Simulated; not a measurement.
**Sb_C in C (Fd-3m), charge −1**

How does the lattice of C (Fd-3m) respond to Sb_C at charge −1, and which states lie at the filling edge? The model is a cell of 128 host atoms with 1 C taken out and 1 Sb put in.

Method: plane-wave PAW DFT, PBEsol; relaxation and single points of a defect supercell at fixed charge in a uniform background.

## 1. The structure

The cell holds 128 atoms: 127 C and 1 Sb. Its edges and angles: a = 10.052 Å, b = 10.052 Å, c = 10.052 Å, α = 60.0°, β = 60.0°, γ = 60.0°. It derives from C (space group Fd-3m). Nearest the centre at fractional (0.500, 0.500, 0.500): Sb85 at 0.00 Å, C86 at 1.54 Å, C84 at 1.54 Å, C78 at 1.54 Å, C54 at 1.54 Å, C87 at 2.51 Å, C83 at 2.51 Å, C79 at 2.51 Å. The cell carries charge −1.

Screening for the image-charge correction: ε∞ = 5.87, ε0 = 5.87, from a response run on this crystal (DFPT, PBEsol) at that run's own cell.

The cell's shortest repeat is 10.1 Å.

Spin is on, and the cell's moment is fixed at 2 μB.

## 2. Geometry, PBEsol

Each atom starts 0.05 Å or so off its site in a random direction: a symmetric start keeps its symmetry, and would miss off-centre moves and Jahn–Teller distortions. Forces are taken at one point at (¼, ¼, ¼). The cell holds 1 electron more than the neutral one, with a uniform background that keeps it neutral on the whole. The moment is locked at 2 μB to get this spin state; other moments, where tried, are runs of their own.

Input file qm1_M2.relax/input.yaml:

```yaml
crystal:
  lattice:
    - [0.0, 1.77688093, 1.77688093]
    - [1.77688093, 0.0, 1.77688093]
    - [1.77688093, 1.77688093, 0.0]
  atoms:
    - { symbol: C, position: [0.0, 0.0, 0.0] }
    - { symbol: C, position: [0.25, 0.25, 0.25] }
  supercell: [4, 4, 4]
  defects: [{ substitution: { at: 84, symbol: Sb } }]
total_charge: -1
basis:
  ecutwfc: 420
  xc_grid: 2
hamiltonian:
  xc: pbesol
  pseudopotentials: { kind: paw, paw: { folder: soft_1 }, xc_functional: pbe }
kpoints:
  mp_grid: { grid: [1, 1, 1], shift: [0.25, 0.25, 0.25] }
magnetization:
  spin_polarized: true
  initial_magnetization: 2
  spin_locking: { lock_magnetization: hard }
scf:
  occupations: { method: fixed }
  max_iter: 60
output:
  forces: true
  charged_corrections: { epsilon: 5.87, static_epsilon: 5.87 }
relax:
  f_tol: 0.02
  max_steps: 80
  random_displacement: { amplitude: 0.05, seed: 3035 }
checkpoint:
  write: "../qm1_M2.relax.run"
  compress: false
  write_wavefunctions: true
  write_every: 100000
```

The run is started by

```sh
$ dft run input.yaml --threads 4 --pin off --max-ram 7536MiB --backend cpu --events-out ev --progress --plain --runs-dir out
```

Numbers of over 12 decimals in the logs are rounded to 6 here.

Output:

```text
[... repeated set-up lines and file paths are left out, and long positions are rounded to six places ...]
Engine: dft, x86_64-unknown-linux-gnu
Pseudopotentials: kind: paw
Pseudopotential: C, paw, valence charge 4, recommended cutoff 420 eV (normal), soft_1/C.paw
Pseudopotential: Sb, paw, valence charge 15, recommended cutoff 420 eV (normal), soft_1/Sb.paw
Functional definition: PBEsol
  exchange = pbesol_x
  correlation = pbesol_c
Crystal: 128 atoms, lattice volume = 718.100 Å³
Basis set: ecut = 420 eV, 14163 PW (Γ), exchange–correlation on 144×144×144 points (8 copies of the dense FFT grid, shifted against one another)
Bands: 391, of which v1, the nominal top of the filled ones, is band 262 counted from 1 (261 counted from 0)
Symmetry: 1 space group operations
k-points: 1
Non-local potential: C, projectors of the file, l = 0: 2, l = 1: 2, l = 2: 1
Non-local potential: Sb, projectors of the file, l = 0: 2, l = 1: 2, l = 2: 2, l = 3: 1
PAW form: soft (Blöchl's): semilocal exchange-correlation on the pseudo side does not see the compensation charge
PAW frozen core: C, regenerated for the run's functional, and the local potential with it (the file was generated under x = pbe(κ = 0.804, μ = 0.219515), c = pbe(β = 0.066725))
PAW frozen core: Sb, regenerated for the run's functional, and the local potential with it (the file was generated under x = pbe(κ = 0.804, μ = 0.219515), c = pbe(β = 0.066725))
PAW one-centre angular grid: C, 110 points (default); XC on 64 Gauss nodes
PAW one-centre angular grid: Sb, 590 points (default); XC on 64 Gauss nodes
Initial density: superposition of atomic densities (chi_scale 0.1, normalization cell, long waves kept (reshape's long-wave potential 0.25 eV rms))
Starting moments: Σ|m| = 2 μB on 128 of 128 sites
Initial wavefunctions: pseudopotential atomic-orbital guess
Functional: x = pbesol(κ = 0.804, μ = 0.123457), c = pbesol(β = 0.046)
SCF iter   1: F=—  HF=-37714.957660 eV  |F-HF|=—  |Δ(HF+E_count)|=         —  Δρ=7.32e-2 (↑7.28e-2 ↓7.32e-2)  dr2=1.16e2  dr2_m=3.39e-2  M=2.000 μB ∫|m|=2.000 μB  β_m=0.30  ethr=3.10e-3  ⟨swp⟩=6.0  Hψ=2658  notcnv=0  defer=244
preconditioner: auto → Resta (q_TF=auto, 2.589 Å⁻¹)  ε∞=4.3  [insulator: Δε(μ)=0.086 eV  Ē_g=17.241 eV  n_scr=180 (ndim 8)  ℏωp=31.4 eV  f_vac=0.000  ε∞_Penn≈4.3]
spin=Collinear: Resta preconditioning applied to the charge; magnetization (m = ρ↑ − ρ↓) channel mixes plain (no charge-response kernel on spin).
SCF iter   2: F=—  HF=-37693.985897 eV  |F-HF|=—  |Δ(HF+E_count)|=    2.10e1  Δρ=5.22e-2 (↑5.17e-2 ↓5.22e-2)  dr2=5.71e1  dr2_m=5.95e-3  M=2.000 μB ∫|m|=2.000 μB  β_m=0.65  ethr=3.10e-3  ⟨swp⟩=2.5  Hψ=1331  notcnv=0  defer=245
SCF iter   3: F=—  HF=-37672.391147 eV  |F-HF|=—  |Δ(HF+E_count)|=    2.16e1  Δρ=5.71e-3 (↑5.71e-3 ↓5.41e-3)  dr2=8.45e-1  dr2_m=6.72e-3  M=2.000 μB ∫|m|=2.012 μB  β_m=0.67  ethr=3.10e-3  ⟨swp⟩=3.0  Hψ=1092  notcnv=0  defer=251
SCF iter   4: F=—  HF=-37672.328670 eV  |F-HF|=—  |Δ(HF+E_count)|=   6.25e-2  Δρ=2.13e-3 (↑2.13e-3 ↓2.06e-3)  dr2=5.76e-2  dr2_m=8.11e-4  M=2.000 μB ∫|m|=2.015 μB  β_m=0.83  ethr=1.61e-4  ⟨swp⟩=3.5  Hψ=1036  notcnv=0  defer=254
SCF iter   5: F=—  HF=-37672.370129 eV  |F-HF|=—  |Δ(HF+E_count)|=   4.15e-2  Δρ=3.92e-4 (↑3.92e-4 ↓3.81e-4)  dr2=3.83e-3  dr2_m=9.46e-6  M=2.000 μB ∫|m|=2.016 μB  β_m=0.84  ethr=1.10e-5  ⟨swp⟩=3.0  Hψ=1064  notcnv=0  defer=254
SCF iter   6: F=—  HF=-37672.370245 eV  |F-HF|=—  |Δ(HF+E_count)|=   1.15e-4  Δρ=1.02e-4 (↑1.02e-4 ↓9.76e-5)  dr2=2.05e-4  dr2_m=2.26e-6  M=2.000 μB ∫|m|=2.016 μB  β_m=0.82  ethr=7.30e-7  ⟨swp⟩=3.0  Hψ=1079  notcnv=0  defer=254
SCF iter   7: F=—  HF=-37672.370264 eV  |F-HF|=—  |Δ(HF+E_count)|=   1.92e-5  Δρ=2.72e-5 (↑2.72e-5 ↓2.50e-5)  dr2=1.10e-5  dr2_m=2.19e-7  M=2.000 μB ∫|m|=2.016 μB  β_m=0.84  ethr=3.92e-8  ⟨swp⟩=3.0  Hψ=1394  notcnv=0  defer=254
SCF iter   8: F=-37672.370268 eV  HF=-37672.370269 eV  |F-HF|=7.78e-8  |Δ(HF+E_count)|=   4.66e-6  Δρ=6.57e-6 (↑6.57e-6 ↓5.64e-6)  dr2=7.31e-7  dr2_m=2.05e-8  M=2.000 μB ∫|m|=2.016 μB  ethr=1.91e-9  ⟨swp⟩=3.5  Hψ=1967  notcnv=0
SCF 1 converged in 8 iterations: F = -37672.370268 eV  dr2 = 7.31e-7
  greatest PAW one-centre occupation: 1.000 electrons in one spin orbital (limit 2), on the Sb atom at site 84 (counted from 0), in its partial waves of l = 2
relax step   1: F+E_penalty+E_count = -37672.37026848 eV  Δ(F+E_penalty+E_count) = +0.000e0 eV  max|allowed force component| = 2.176e1 eV/Å  Δτ_max = 0.0000 Å  (8 SCF iters, dr2 threshold 1.00e-5 eV, accepted)
[... the SCF cycles and remarks between the steps are left out from here to the last step ...]
relax step   2: F+E_penalty+E_count = -37690.56287311 eV  Δ(F+E_penalty+E_count) = -1.819e1 eV  max|allowed force component| = 6.866e0 eV/Å  Δτ_max = 0.1949 Å  (6 SCF iters, dr2 threshold 1.00e-4 eV, accepted)
relax step   3: F+E_penalty+E_count = -37695.58675858 eV  Δ(F+E_penalty+E_count) = -5.024e0 eV  max|allowed force component| = 7.050e-1 eV/Å  Δτ_max = 0.1500 Å  (6 SCF iters, dr2 threshold 1.00e-4 eV, accepted)
relax step   4: F+E_penalty+E_count = -37695.65748223 eV  Δ(F+E_penalty+E_count) = -7.072e-2 eV  max|allowed force component| = 1.508e0 eV/Å  Δτ_max = 0.0749 Å  (6 SCF iters, dr2 threshold 3.11e-5 eV, accepted)
relax step   5: F+E_penalty+E_count = -37695.71826073 eV  Δ(F+E_penalty+E_count) = -6.078e-2 eV  max|allowed force component| = 1.950e-1 eV/Å  Δτ_max = 0.0244 Å  (5 SCF iters, dr2 threshold 1.00e-4 eV, accepted)
relax step   6: F+E_penalty+E_count = -37695.56377451 eV  Δ(F+E_penalty+E_count) = +1.545e-1 eV  max|allowed force component| = 1.017e0 eV/Å  Δτ_max = 0.0977 Å  (7 SCF iters, dr2 threshold 2.38e-6 eV, rejected (line search))
relax step   7: F+E_penalty+E_count = -37695.72618568 eV  Δ(F+E_penalty+E_count) = -7.925e-3 eV  max|allowed force component| = 5.834e-2 eV/Å  Δτ_max = 0.0118 Å  (8 SCF iters, accepted)
relax step   8: F+E_penalty+E_count = -37695.72706680 eV  Δ(F+E_penalty+E_count) = -8.811e-4 eV  max|allowed force component| = 2.836e-2 eV/Å  Δτ_max = 0.0065 Å  (6 SCF iters, accepted)
relax step   9: F+E_penalty+E_count = -37695.72745930 eV  Δ(F+E_penalty+E_count) = -3.925e-4 eV  max|allowed force component| = 2.672e-2 eV/Å  Δτ_max = 0.0015 Å  (5 SCF iters, accepted)
relax step  10: F+E_penalty+E_count = -37695.72784688 eV  Δ(F+E_penalty+E_count) = -3.876e-4 eV  max|allowed force component| = 2.973e-2 eV/Å  Δτ_max = 0.0024 Å  (6 SCF iters, accepted)
relax step  11: F+E_penalty+E_count = -37695.72799355 eV  Δ(F+E_penalty+E_count) = -1.467e-4 eV  max|allowed force component| = 2.617e-2 eV/Å  Δτ_max = 0.0016 Å  (5 SCF iters, dr2 threshold 7.85e-7 eV, accepted)
relax step  12: F+E_penalty+E_count = -37695.72816610 eV  Δ(F+E_penalty+E_count) = -1.726e-4 eV  max|allowed force component| = 1.649e-2 eV/Å  Δτ_max = 0.0023 Å  (5 SCF iters, dr2 threshold 5.31e-7 eV, accepted)
relax step  13: F+E_penalty+E_count = -37695.72816611 eV  Δ(F+E_penalty+E_count) = -8.353e-9 eV  max|allowed force component| = 1.650e-2 eV/Å  Δτ_max = 0.0000 Å  (3 SCF iters, accepted)
SCF iter   1: F=—  HF=-37695.728998 eV  |F-HF|=—  |Δ(HF+E_count)|=         —  Δρ=1.52e-4 (↑1.52e-4 ↓8.18e-5)  dr2=3.77e-4  dr2_m=3.10e-5  M=2.000 μB ∫|m|=2.029 μB  β_m=0.30  ethr=7.47e-7  ⟨swp⟩=4.5  Hψ=1465  notcnv=0  defer=254
SCF iter   2: F=—  HF=-37695.728961 eV  |F-HF|=—  |Δ(HF+E_count)|=   3.70e-5  Δρ=1.04e-4 (↑1.04e-4 ↓5.59e-5)  dr2=1.39e-4  dr2_m=1.53e-5  M=2.000 μB ∫|m|=2.029 μB  β_m=0.56  ethr=7.20e-8  ⟨swp⟩=1.5  Hψ=800  notcnv=0  defer=242
SCF iter   3: F=—  HF=-37695.728944 eV  |F-HF|=—  |Δ(HF+E_count)|=   1.64e-5  Δρ=2.42e-5 (↑2.42e-5 ↓1.11e-5)  dr2=4.42e-6  dr2_m=1.06e-6  M=2.000 μB ∫|m|=2.029 μB  β_m=0.68  ethr=2.64e-8  ⟨swp⟩=2.0  Hψ=1064  notcnv=0  defer=242
SCF iter   4: F=—  HF=-37695.728249 eV  |F-HF|=—  |Δ(HF+E_count)|=   6.95e-4  Δρ=5.07e-6 (↑5.07e-6 ↓3.42e-6)  dr2=2.33e-7  dr2_m=4.46e-8  M=2.000 μB ∫|m|=2.029 μB  β_m=0.83  ethr=8.43e-10  ⟨swp⟩=2.0  Hψ=1063  notcnv=0  defer=242
iter 5 did not close the SCF: its close was put off for a magnetic moment that had not settled (scf_convergence_deferred on its scf_iter line)
SCF iter   5: F=-37695.728249 eV  HF=-37695.728249 eV  |F-HF|=4.60e-9  |Δ(HF+E_count)|=   8.31e-8  Δρ=8.49e-7 (↑8.49e-7 ↓8.32e-7)  dr2=1.60e-8  dr2_m=6.64e-10  M=2.000 μB ∫|m|=2.029 μB  β_m=0.88  ethr=1.91e-11  ⟨swp⟩=4.0  Hψ=1891  notcnv=0
SCF iter   6: F=-37695.728249 eV  HF=-37695.728249 eV  |F-HF|=6.69e-10  |Δ(HF+E_count)|=  8.88e-10  Δρ=2.41e-7 (↑2.41e-7 ↓2.28e-7)  dr2=1.35e-9  dr2_m=2.85e-11  M=2.000 μB ∫|m|=2.029 μB  ethr=3.05e-12  ⟨swp⟩=1.5  Hψ=1853  notcnv=0
SCF 14 converged in 6 iterations: F = -37695.728249 eV  dr2 = 1.35e-9
relax step  14: F+E_penalty+E_count = -37695.72824908 eV  Δ(F+E_penalty+E_count) = -8.297e-5 eV  max|allowed force component| = 1.290e-2 eV/Å  Δτ_max = 0.0019 Å  (6 SCF iters, accepted)
NSCF: frozen V_eff on 1 k-points
the band table was solved once a step of the walk had ended and its energy, with any forces and stress, was formed, with the checks that follow a solve (3564 applications of the Hamiltonian). They found nothing against the state; [...]
SCF converged after 6 iterations
Stability checked in part: among states of this total moment the steps that led to this state did not find it unstable. No probe was made; neither looks for a lower state of another moment (fixed_total_moment; see scf.lower_state_search)
Magnetization: 2.0000 μB (263.0000 up, 261.0000 down)
Absolute magnetization: 2.0313 μB (∫|ρ↑−ρ↓|, with the PAW one-centre terms)
Spin contamination: 0.0005 ħ² per cell (⟨S²⟩ above its minimum at these occupations)
Per-site moments (μB) at R_I (Å): [(0.00107081, 0.634167), (0.00152695, 0.634248), (0.00140454, 0.633573), [... 125 left out ...]
Free energy (F): -37695.728249 eV
Harris-Foulkes:  -37695.728249 eV  (|F-HF|=6.69e-10)
Internal energy: -37695.728249 eV  (E = F + TS)
E sigma→0 (E₀):  -37695.728249 eV
Fermi energy:    18.232991 (↑ 18.243234, ↓ 13.879826) eV
--- Per-component energies (eV) ---
  E_band       = 2363.658342
  E_kinetic    = 11713.786022
  E_local      = -8254.010321  (includes V_loc(G=0)·N_el)
  E_nonlocal   = 3330.572332
  E_hartree    = 2271.894457
  E_xc         = -6160.590468
  E_vxc        = -7603.926882  (∫ρ·V_xc dr)
  E_paw        = -16683.056594  (= ΣΔE_a)
  E_vpaw       = -1366.554480  (= ΣTr[D̂ρ^β])
  E_aug_tail   = 0.002731  (compensation charges beyond the density's cutoff)
  E_ewald      = -23917.338025
  E_core_change = 3.011617  (= ΣΔE_core)
  E_smearing   = -0.000000  (= −TS)
  E_closure    = -0.000000  (closes the sum)
  E_deformation_potential = -22.269332  (in the stress; not in F)
  Σ components = -37695.728249   (vs F -37695.728249, Δ=0.00e0)
--- Forces (eV/Å), atoms counted from 1 ---
  atom   1  C     -0.00183857    -0.00055125     0.00035758
  atom   2  C     -0.00123956    -0.00060685     0.00035314
  [... 50 atoms left out ...]
  atom  53  C      0.00368541     0.00402612    -0.00302540
  atom  54  C      0.00217064     0.00219492    -0.00022116
  atom  55  C      0.00184835    -0.00469820    -0.00280777
  [... 22 atoms left out ...]
  atom  78  C      0.00503909     0.00154759    -0.00547051
  [... 4 atoms left out ...]
  atom  83  C      0.00693194    -0.00330439    -0.00215915
  atom  84  C     -0.00168875    -0.00414348     0.00715182
  atom  85  Sb    -0.01290370    -0.00789456     0.00078623
  atom  86  C      0.00053349     0.00111838    -0.00330632
  [... 22 atoms left out ...]
  atom 109  C     -0.00042388    -0.00439698    -0.00240300
  [... 7 atoms left out ...]
  atom 117  C      0.00037192    -0.00415657     0.00065507
  [... 11 atoms left out ...]
  max |Σ_I F_I| component: 9.24e-6 eV/Å
--- Charged-cell corrections in eV (Makov–Payne, q = -1.000 e, ε = 5.870) ---
  F (periodic)     = -37695.728249  (uncorrected; the corrections below are reported, never added to it)
  E_corr1          = +0.395605  (monopole, q²α_M/2εL)
  F Makov-Payne    = -37695.332644  (F + E_corr1; no measured alignment; for a localised charge, not one spread in a band: unchecked)
  no potential alignment in this run, which stands beside a crystal: run the host's input off dft write-host-input, and read the two finished runs by dft place-levels (neither reads a slab, a wire or a sheet, whose cell leaves a vacuum)
--- Band table (eV) ---
  k-point 0 ↑: bands = ["-15.2068", "-15.2050", "-15.1879", "-15.0149", [... 383 left out ...] "24.7537", "24.8040", "24.8106", "24.8695"]
  k-point 0 ↓: bands = ["-15.1845", "-15.1775", "-15.1399", "-14.9880", [... 383 left out ...] "24.7975", "24.8368", "24.8397", "24.8957"]
--- Relaxed structure (14 steps of the walk, 13 accepted, 0 SCFs on fresh bases) ---
  F+E_penalty+E_count = -37695.72824908 eV   max|allowed force component| = 1.290e-2 eV/Å
  atoms:
    - { symbol: C, position: [0.000131, -0.000497, 0.000502] }
    - { symbol: C, position: [0.062784, 0.061869, 0.063147] }
    [... 50 atoms left out ...]
    - { symbol: C, position: [0.239224, 0.501467, 0.503211] }
    - { symbol: C, position: [0.267375, 0.577095, 0.579662] }
    - { symbol: C, position: [0.239407, 0.501199, 0.757732] }
    [... 22 atoms left out ...]
    - { symbol: C, position: [0.577779, 0.269570, 0.578042] }
    [... 4 atoms left out ...]
    - { symbol: C, position: [0.502920, 0.501350, 0.239656] }
    - { symbol: C, position: [0.579296, 0.576925, 0.267954] }
    - { symbol: Sb, position: [0.496053, 0.499227, 0.496671] }
    - { symbol: C, position: [0.574346, 0.573666, 0.574706] }
    [... 22 atoms left out ...]
    - { symbol: C, position: [0.756793, 0.238995, 0.502949] }
    [... 7 atoms left out ...]
    - { symbol: C, position: [0.755498, 0.500352, 0.501443] }
    [... 11 atoms left out ...]
```

Wall time 13 min (4 threads of AMD EPYC 7571, shared host); peak memory 3.4 GiB.

Relaxation path:

```
step  energy less that of the first step (eV)  largest force component (eV/Å)
   1                                   0.0000                         21.7603
   2                                 -18.1926                          6.8664
   3                                 -23.2165                          0.7050
   4                                 -23.2872                          1.5085
   5                                 -23.3480                          0.1950
   6                                 -23.1935                          1.0172
   7                                 -23.3559                          0.0583
   8                                 -23.3568                          0.0284
   9                                 -23.3572                          0.0267
  10                                 -23.3576                          0.0297
  11                                 -23.3577                          0.0262
  12                                 -23.3579                          0.0165
  13                                 -23.3579                          0.0165
  14                                 -23.3580                          0.0129
```

Relaxation step 6 was tried and not accepted.

The atoms that moved most (Å, from the sites as typed, ahead of the random displacement, the mean shift of all atoms taken out):

```
atom      dx      dy      dz  length
 C54   0.227  -0.203  -0.213   0.371
 C84  -0.213  -0.201   0.226   0.370
 C78  -0.194   0.215  -0.193   0.348
 C86   0.167   0.167   0.167   0.290
 C61   0.068  -0.061  -0.033   0.097
 C91  -0.033  -0.060   0.068   0.097
 C55   0.065  -0.024  -0.063   0.093
C115  -0.063  -0.024   0.064   0.093
```

The largest force component ends at 0.0129 eV/Å, within the tolerance of 0.02 eV/Å. The energy fell by 23.36 eV, counted from the randomly displaced start.

Neighbours of Sb85 at the end:

```
atom  distance (Å)
 C54         1.878
 C84         1.879
 C78         1.887
 C86         1.894
 C53         2.538
 C83         2.539
 C77         2.546
 C61         2.586
 C91         2.586
 C55         2.602
C115         2.605
 C93         2.618
 C79         2.618
C109         2.619
 C87         2.637
C117         2.638
```

(Continued in part 2 of 2.)

[Logs are printed without paths, hosts, clocks, repeated set-up lines and the standing remarks that a program may print on its own settings, such as how far it seeks lower states.]

[Hosts, paths, dates, database ids (printed as entryN), source tags and the programs' standing remarks are cut or masked in the printed files.]

[A defect's name tells the site on which it was built; relaxed atoms can leave that site.]

[For some hosts the program warned that the k-mesh of the response run may be too coarse for force constants and the static dielectric constant; such warnings are not shown here.]
